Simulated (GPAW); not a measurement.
```cif
data_be2c
_symmetry_space_group_name_H-M 'Fm-3m'
_symmetry_Int_Tables_number 225
_cell_length_a 4.3300
_cell_length_b 4.3300
_cell_length_c 4.3300
_cell_angle_alpha 90.000
_cell_angle_beta 90.000
_cell_angle_gamma 90.000
_cell_volume 81.18
loop_
_atom_site_label
_atom_site_type_symbol
_atom_site_symmetry_multiplicity
_atom_site_Wyckoff_symbol
_atom_site_fract_x
_atom_site_fract_y
_atom_site_fract_z
_atom_site_occupancy
C1 C 4 a 0.00000 0.00000 0.00000 1
Be1 Be 8 c 0.25000 0.25000 0.75000 1
_calc_subject 'Be2C: optical spectrum from first principles'
_calc_method 'DFT, PBE, plane-wave PAW (GPAW data sets), scalar-relativistic, RPA, optical limit (and 2 further levels or steps)'
_calc_program 'GPAW 26.7.0'
_calc_settings_of_one_run 'response mesh 17×17×17, line width 0.15 eV, local field cutoff 50 eV, cutoff 500 eV, RPA kernel'
_calc_cost '3 runs, 35 s in all on 1 thread of Arm Neoverse V2, shared host (the runs of this entry)'
_calc_notes 'The database entry behind the starting cell differs from later determinations by our own check (0.1 to 0.3 % short, probably kX units). Excitons and phonon-assisted transitions are missing; PBE gaps are as a rule too small, which pulls the onset down and ε∞ up. Distinct maxima of Im ε, read by a parabola through the highest points, lie at 7.41 eV (22) and 9.01 eV (11).'
_calc_electronic_dielectric_constant_eps_infinity_mean_over_x_y_and_z_by_symmetry_where_fewer_were_run_rpa '6.65'
_calc_main_peak_of_im_epsilon_first_axis '7.41 eV'
```

```cif
data_mgi2
_symmetry_space_group_name_H-M 'P-3m1'
_symmetry_Int_Tables_number 164
_cell_length_a 4.1400
_cell_length_b 4.1400
_cell_length_c 6.8800
_cell_angle_alpha 90.000
_cell_angle_beta 90.000
_cell_angle_gamma 120.000
_cell_volume 102.12
loop_
_atom_site_label
_atom_site_type_symbol
_atom_site_symmetry_multiplicity
_atom_site_Wyckoff_symbol
_atom_site_fract_x
_atom_site_fract_y
_atom_site_fract_z
_atom_site_occupancy
I1 I 2 d 0.66667 0.33333 0.75000 1
Mg1 Mg 1 a 0.00000 0.00000 0.00000 1
_calc_subject 'MgI2: optical spectrum from first principles'
_calc_method 'DFT, PBE, plane-wave PAW (GPAW data sets), scalar-relativistic, RPA, optical limit (and 1 further level or step)'
_calc_program 'GPAW 26.7.0'
_calc_settings_of_one_run 'response mesh 9×9×5, line width 0.15 eV, local field cutoff 50 eV, cutoff 500 eV, RPA kernel'
_calc_cost '2 runs, 6.5 min in all on 1 thread of Arm Neoverse V2, shared host (the runs of this entry)'
_calc_notes 'The database entry behind the starting cell has ideal inner coordinates that were not refined. Excitons and phonon-assisted transitions are missing; PBE gaps are as a rule too small, which pulls the onset down and ε∞ up. Distinct maxima of Im ε, read by a parabola through the highest points, lie at 5.24 eV (5.6), 5.61 eV (6.2), 6.49 eV (6.3) and 7.34 eV (5.7) for E ∥ x. Spin-orbit coupling is left out although heavy atoms are present.'
_calc_electronic_dielectric_constant_eps_infinity_mean_over_x_y_and_z_by_symmetry_where_fewer_were_run_rpa '4.02'
_calc_main_peak_of_im_epsilon_first_axis '6.49 eV'
```

[Machine, clock and banner lines and Python warnings are left out of the logs.]

[Logs are printed without paths, hosts, clocks, repeated set-up lines and the standing remarks that a program may print on its own settings, such as how far it seeks lower states.]

[Hosts, paths, dates, database ids (printed as entryN), source tags and the programs' standing remarks are cut or masked in the printed files.]
